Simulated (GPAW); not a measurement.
**Cost against accuracy in the optics of InP**

Settings are changed, step by step, from a base run on InP. The cell comes from an older database entry, whose edges can differ from later determinations, mostly by under a per cent.

Calculated with GPAW 26.7.0; DFT, LDA, plane-wave PAW (GPAW data sets), scalar-relativistic, RPA, optical limit.

This is a report of a sequence of runs, with most program output left out.

The database entry behind the starting cell differs from later determinations by our own check (0.1 to 0.3 % short, probably kX units), so it need not match the best structure at ambient conditions.

**1. Set-up**

The structure is cubic, space group F-43m (No. 216). Conventional cell: a = 5.861 Å, b = 5.861 Å, c = 5.861 Å, α = 90.00°, β = 90.00°, γ = 90.00°. Nearest to In lie 4 P at 2.54 Å. P has 4 In at 2.54 Å nearest. Farther neighbours are not listed.

Coordinates:

```cif
data_structure
_symmetry_space_group_name_H-M 'P 1'
_symmetry_Int_Tables_number 1
_cell_length_a 4.1444
_cell_length_b 4.1444
_cell_length_c 4.1444
_cell_angle_alpha 60.000
_cell_angle_beta 60.000
_cell_angle_gamma 60.000
_cell_volume 50.33
loop_
_atom_site_label
_atom_site_type_symbol
_atom_site_fract_x
_atom_site_fract_y
_atom_site_fract_z
_atom_site_occupancy
In1 In 0.00000 0.00000 0.00000 1
P2 P 0.75000 0.75000 0.75000 1
```

**2. Ground state**

First the ground state: is it a metal or has it a gap?

This step: DFT, LDA, plane-wave PAW (GPAW data sets), scalar-relativistic, ground state (GPAW 26.7.0).

File gs.py:

```python
from ase import Atoms
from ase.dft.bandgap import bandgap
from gpaw import GPAW, PW, FermiDirac

atoms = Atoms(['In', 'P'],
              cell=[[0.000000000000, 2.930500000000, 2.930500000000],
                    [2.930500000000, 0.000000000000, 2.930500000000],
                    [2.930500000000, 2.930500000000, 0.000000000000]],
              scaled_positions=[[0.000000000000, 0.000000000000, 0.000000000000],
                                [0.750000000000, 0.750000000000, 0.750000000000]],
              pbc=[True, True, True])
atoms.calc = GPAW(mode=PW(400), xc='LDA', kpts={'size': (7, 7, 7), 'gamma': True},
                  occupations=FermiDirac(0.05), maxiter=150, txt='gs.txt')
print('energy (eV)', atoms.get_potential_energy())
print('Fermi level (eV)', atoms.calc.get_fermi_level())
print('valence electrons', atoms.calc.get_number_of_electrons())
print('gap (eV)', bandgap(atoms.calc, output=None)[0])
print('direct gap (eV)', bandgap(atoms.calc, direct=True, output=None)[0])
atoms.calc.write('gs.gpw')
```

Run with:

```sh
$ OMP_NUM_THREADS=1 python gs.py
```

The job ended after 4.7 s (1 thread of Arm Neoverse V1, shared host; peak memory 0.13 GiB).

Numbers from this step:

- energy: -9.751 eV
- Fermi energy: 4.942 eV
- gap on the k-mesh: 0.4718 eV
- direct gap on the mesh: 0.4718 eV
- electrons: 18

There is a gap, 0.47 eV on this mesh (points off the mesh can give less), so no carriers' term is needed.

**3. Bands for the response**

The response needs many more empty bands than the density does.

This step: DFT, LDA, plane-wave PAW (GPAW data sets), scalar-relativistic, bands at fixed density (GPAW 26.7.0).

File nscf.py:

```python
from ase.dft.bandgap import bandgap
from gpaw import GPAW, FermiDirac

calc = GPAW('gs.gpw').fixed_density(kpts={'size': (16, 16, 16), 'gamma': True}, nbands=41, convergence={'bands': 35},
                                    occupations=FermiDirac(0.001), txt='nscf.txt')
print('gap (eV)', bandgap(calc, output=None)[0])
print('direct gap (eV)', bandgap(calc, direct=True, output=None)[0])
print('top band over the Fermi level (eV)', min(calc.get_eigenvalues(kpt=k)[34] for k in range(len(calc.get_ibz_k_points()))) - calc.get_fermi_level())
calc.write('full.gpw', mode='all')
```

Run with:

```sh
$ OMP_NUM_THREADS=1 python nscf.py
```

The job ended after 2.1 min (1 thread; peak memory 0.25 GiB).

**4. Dielectric function, RPA**

Local fields let the induced charge screen the field inside the cell, which as a rule lowers ε, most along directions where the density is uneven.

This step: DFT, LDA, plane-wave PAW (GPAW data sets), scalar-relativistic, RPA, optical limit (GPAW 26.7.0).

File df.py:

```python
from gpaw.response.df import DielectricFunction

df = DielectricFunction('full.gpw', frequencies={'type': 'nonlinear', 'domega0': 0.03, 'omega2': 8},
                        ecut=50,
                        eta=0.1,
                        nbands=35,
                        txt='df.txt')
for direction in ['x']:
    df.get_dielectric_function(xc='RPA', direction=direction, filename=f'df_{direction}.csv')
```

Run with:

```sh
$ OMP_NUM_THREADS=1 python df.py
```

The job ended after 15 s (1 thread; peak memory 0.28 GiB).

Read-outs, printed or worked out from the files:

- electronic dielectric constant ε∞, mean over x, y and z (by symmetry where fewer were run): 12.66
- centre of weight of the strongest loss peak in the window: 14.37 eV

The Im ε, E ∥ x has structure finer than the step of the table below, so its rows give means over 1 eV, whole bins alone (the curve runs from 0 to 29.5 eV). Peaks (eV: height): 0.5: 3.72, 2.7: 12.1, 4.2: 18.8, 5.6: 9.68.

Sum at mesh points, not converged in k; values under the direct gap are tails of Lorentzian lines. Im ε, E ∥ x against photon energy; means over each step:

photon energy (eV), Im ε, E ∥ x and a bar:
```
        1        2.1 ####
        2        5.9 ############
        3        9.3 ###################
        4       14.5 ##############################
        5        9.7 ####################
        6        6.8 ##############
        7        3.9 ########
        8        2.4 #####
        9        1.7 ###
       10        1.3 ##
       11        0.8 #
       12        0.6 #
       13        0.5 #
       14        0.4 #
       15        0.3 
       16        0.4 
       17        0.4 
       18        0.3 
       19        0.3 
       20        0.3 
       21        0.2 
       22        0.2 
       23        0.2 
       24        0.2 
       25        0.2 
       26        0.2 
       27        0.2 
       28        0.1
```

**5. Bootstrap kernel with scissors of 1.5 eV**

A long-range kernel whose strength is iterated with ε.

This step: DFT, LDA, plane-wave PAW (GPAW data sets), scalar-relativistic, linear-response TDDFT with the bootstrap kernel, optical limit (GPAW 26.7.0).

df.py, as its differences from that of step 4:

```diff
@@ -6,4 +6,5 @@
                         nbands=35,
+                        eshift=1.5,
                         txt='df.txt')
 for direction in ['x']:
-    df.get_dielectric_function(xc='RPA', direction=direction, filename=f'df_{direction}.csv')
+    df.get_dielectric_function(xc='Bootstrap', direction=direction, filename=f'df_{direction}.csv')
```

Run with:

```sh
$ OMP_NUM_THREADS=1 python df.py
```

It took 14 s on 1 thread; peak memory 0.28 GiB.

Numbers from this step:

```
electronic dielectric constant ε∞, mean over x, y and z (by symmetry where fewer were run) : 9.239
main peak of Im epsilon, first axis                                                        : 5.649 eV
centre of weight of the strongest loss peak in the window                                  : 16.68 eV
```

The Im ε has structure finer than the step of the table below, so its rows give means over 1 eV, whole bins alone (the curve runs from 0 to 29.5 eV). Peaks (eV: height): base run 0.5: 3.72, 2.7: 12.1, 4.2: 18.8, 5.6: 9.68; bootstrap kernel with scissors of 1.5 eV 2.0: 4.84, 4.2: 14.8, 5.7: 19.7, 7.0: 8.81.

The runs together. Im ε against photon energy; means over each step:

```tsv
photon energy (eV)	base run	bootstrap kernel with scissors of 1.5 eV
1	2.06	0.155
2	5.90	1.99
3	9.27	4.41
4	14.5	11.7
5	9.73	12.1
6	6.82	13.7
7	3.86	7.30
8	2.44	4.57
9	1.69	2.65
10	1.26	1.99
11	0.808	1.38
12	0.567	0.997
13	0.498	0.660
14	0.378	0.514
15	0.301	0.463
16	0.353	0.345
17	0.363	0.306
18	0.332	0.385
19	0.316	0.341
20	0.278	0.320
21	0.237	0.320
22	0.200	0.252
23	0.185	0.225
24	0.163	0.192
25	0.187	0.175
26	0.190	0.183
27	0.161	0.192
28	0.138	0.183
```

ε∞ goes from 12.7 to 9.24 and the centre of weight of the strongest loss peak goes from 14.4 to 16.7 eV, at about the same cost with the bands' step included (this step alone took 14 s, against 15 s). Kernel and scissors change together here, so their effects are mixed.

**6. One more variant**

In this try the input is made faulty on purpose, to show what that does.

This step: DFT, LDA, plane-wave PAW (GPAW data sets), scalar-relativistic, RPA, optical limit (GPAW 26.7.0).

File df.py:

```python
from gpaw.response.df import DielectricFunction

df = DielectricFunction('full.gpw', frequencies={'type': 'nonlinear', 'domega0': 0.03, 'omega2': 8},
                        ecut=50,
                        eta=0.1,
                        nbands=35,
                        txt='df.txt')
for direction in ['w']:
    df.get_dielectric_function(xc='RPA', direction=direction, filename=f'df_{direction}.csv')
```

Run with:

```sh
$ OMP_NUM_THREADS=1 python df.py
```

It took 14 s on 1 thread; peak memory 0.28 GiB.

The run ended with an error.

The fault put into the input: a direction that is no axis.

The base run's input doesn't have this fault.

**7. Long-range kernel, α = 0.8 with scissors of 1.5 eV**

A model kernel that shifts strength to the edge, as excitons do.

This step: DFT, LDA, plane-wave PAW (GPAW data sets), scalar-relativistic, linear-response TDDFT with the long-range kernel, α = 0.8, optical limit (GPAW 26.7.0).

File df.py:

```python
from gpaw.response.df import DielectricFunction

df = DielectricFunction('full.gpw', frequencies={'type': 'nonlinear', 'domega0': 0.03, 'omega2': 8},
                        ecut=50,
                        eta=0.1,
                        nbands=35,
                        eshift=1.5,
                        txt='df.txt')
for direction in ['x']:
    df.get_dielectric_function(xc='LR0.8', direction=direction, filename=f'df_{direction}.csv')
```

Run with:

```sh
$ OMP_NUM_THREADS=1 python df.py
```

The job ended after 14 s (1 thread; peak memory 0.28 GiB).

This step gave:

- electronic dielectric constant ε∞, mean over x, y and z (by symmetry where fewer were run): 15.16
- main peak of Im epsilon, first axis: 3.353 eV
- centre of weight of the strongest loss peak in the window: 16.38 eV

The Im ε has structure finer than the step of the table below, so its rows give means over 1 eV, whole bins alone (the curve runs from 0 to 29.5 eV). Peaks (eV: height): base run 0.5: 3.72, 2.7: 12.1, 4.2: 18.8, 5.6: 9.68; long-range kernel, α = 0.8 with scissors of 1.5 eV 1.9: 19.1, 2.5: 18.8, 3.3: 35.8, 3.6: 33.3, 5.2: 19.1.

The runs together. The Im ε by photon energy; means over each step:

```tsv
photon energy (eV)	base run	long-range kernel, α = 0.8 with scissors of 1.5 eV
1	2.06	0.537
2	5.90	8.24
3	9.27	20.5
4	14.5	19.5
5	9.73	14.3
6	6.82	6.72
7	3.86	4.56
8	2.44	2.85
9	1.69	1.84
10	1.26	1.47
11	0.808	1.08
12	0.567	0.799
13	0.498	0.550
14	0.378	0.445
15	0.301	0.407
16	0.353	0.309
17	0.363	0.281
18	0.332	0.356
19	0.316	0.315
20	0.278	0.299
21	0.237	0.301
22	0.200	0.237
23	0.185	0.211
24	0.163	0.182
25	0.187	0.166
26	0.190	0.174
27	0.161	0.182
28	0.138	0.174
```

ε∞ goes from 12.7 to 15.2 and the centre of weight of the strongest loss peak goes from 14.4 to 16.4 eV, at about the same cost with the bands' step included (this step alone took 14 s, against 15 s). Kernel and scissors change together here, so their effects are mixed.

**8. Tetrahedron sum**

Another way to do the sum over the zone.

This step: DFT, LDA, plane-wave PAW (GPAW data sets), scalar-relativistic, RPA, optical limit (GPAW 26.7.0).

File df.py:

```python
from gpaw.response.df import DielectricFunction

df = DielectricFunction('full.gpw', frequencies={'type': 'nonlinear', 'domega0': 0.03, 'omega2': 8},
                        ecut=50,
                        eta=0.1,
                        nbands=35,
                        integrationmode='tetrahedron integration',
                        txt='df.txt')
for direction in ['x']:
    df.get_dielectric_function(xc='RPA', direction=direction, filename=f'df_{direction}.csv')
```

Run with:

```sh
$ OMP_NUM_THREADS=1 python df.py
```

Elapsed: 20 s, on 1 thread; peak memory 0.29 GiB.

Read-outs, printed or worked out from the files:

* electronic dielectric constant ε∞, mean over x, y and z (by symmetry where fewer were run): 12.21
* centre of weight of the strongest loss peak in the window: 14.55 eV

The tetrahedron sum gives smoother curves; where it departs from the point sum, at least one of the two isn't converged on this mesh.

The Im ε has structure finer than the step of the table below, so its rows give means over 1 eV, whole bins alone (the curve runs from 0 to 29.5 eV). Peaks (eV: height): base run 0.5: 3.72, 2.7: 12.1, 4.2: 18.8, 5.6: 9.68; tetrahedron sum 4.2: 19.5.

The runs together. The Im ε by photon energy; means over each step:

```tsv
photon energy (eV)	base run	tetrahedron sum
1	2.06	2.86
2	5.90	5.60
3	9.27	10.0
4	14.5	14.3
5	9.73	10.1
6	6.82	7.04
7	3.86	3.90
8	2.44	2.48
9	1.69	1.71
10	1.26	1.28
11	0.808	0.811
12	0.567	0.570
13	0.498	0.514
14	0.378	0.381
15	0.301	0.304
16	0.353	0.356
17	0.363	0.359
18	0.332	0.339
19	0.316	0.311
20	0.278	0.281
21	0.237	0.241
22	0.200	0.198
23	0.185	0.183
24	0.163	0.165
25	0.187	0.185
26	0.190	0.191
27	0.161	0.160
28	0.138	0.139
```

ε∞ goes from 12.7 to 12.2 and the centre of weight of the strongest loss peak goes from 14.4 to 14.6 eV, at about the same cost with the bands' step included (this step alone took 20 s, against 15 s).

**9. Cost and result**

Missteps, static runs and runs along another axis are left out of this table.

Times include the step that made the bands; memory is that of the last step alone.

Times are for 1 thread of Arm Neoverse V1, shared host. The runs compared:

```tsv
no.	run	electronic dielectric constant ε∞, mean over x, y and z (by symmetry where fewer were run)	centre of weight of the strongest loss peak in the window (eV)	time	memory (GiB)
1	dielectric function, RPA	12.66	14.37	2.4 min	0.28
2	bootstrap kernel with scissors of 1.5 eV	9.239	16.68	2.4 min	0.28
3	long-range kernel, α = 0.8 with scissors of 1.5 eV	15.16	16.38	2.4 min	0.28
4	tetrahedron sum	12.21	14.55	2.5 min	0.29
```

**10. What came out**

- electronic dielectric constant ε∞, mean over x, y and z (by symmetry where fewer were run) (RPA): 12.7
- centre of weight of the strongest loss peak in the window, first axis: 14.4 eV

In words: ε∞, missteps apart, moves most in “bootstrap kernel with scissors of 1.5 eV” (-27 %), “long-range kernel, α = 0.8 with scissors of 1.5 eV” (+20 %) and “tetrahedron sum” (-4 %). On the mesh the gap is 0.47 eV and the least direct gap 0.47 eV. Across the runs of step 9 the electronic dielectric constant ε∞, mean over x, y and z (by symmetry where fewer were run) runs from 9.24 (bootstrap kernel with scissors of 1.5 eV) to 15.2 (long-range kernel, α = 0.8 with scissors of 1.5 eV). In the base spectrum excitons and phonon-assisted transitions are missing; LDA gaps are as a rule too small, which pulls the onset down and ε∞ up. Long-range and bootstrap kernels model the attraction of electron and hole only roughly. Spin-orbit coupling is left out although heavy atoms are present. The curves end at 29 eV, about where the summed bands run out. In the base run the sum runs over mesh points 0.12 Å⁻¹ apart with no interpolation, so peaks are partly noise of the mesh; over so small a direct gap single mesh points weigh heavily, so ε∞, n and their changes from run to run can be far off.

[Machine, clock and banner lines and Python warnings are left out of the logs.]

[Logs are printed without paths, hosts, clocks, repeated set-up lines and the standing remarks that a program may print on its own settings, such as how far it seeks lower states.]

[Hosts, paths, dates, database ids (printed as entryN), source tags and the programs' standing remarks are cut or masked in the printed files.]
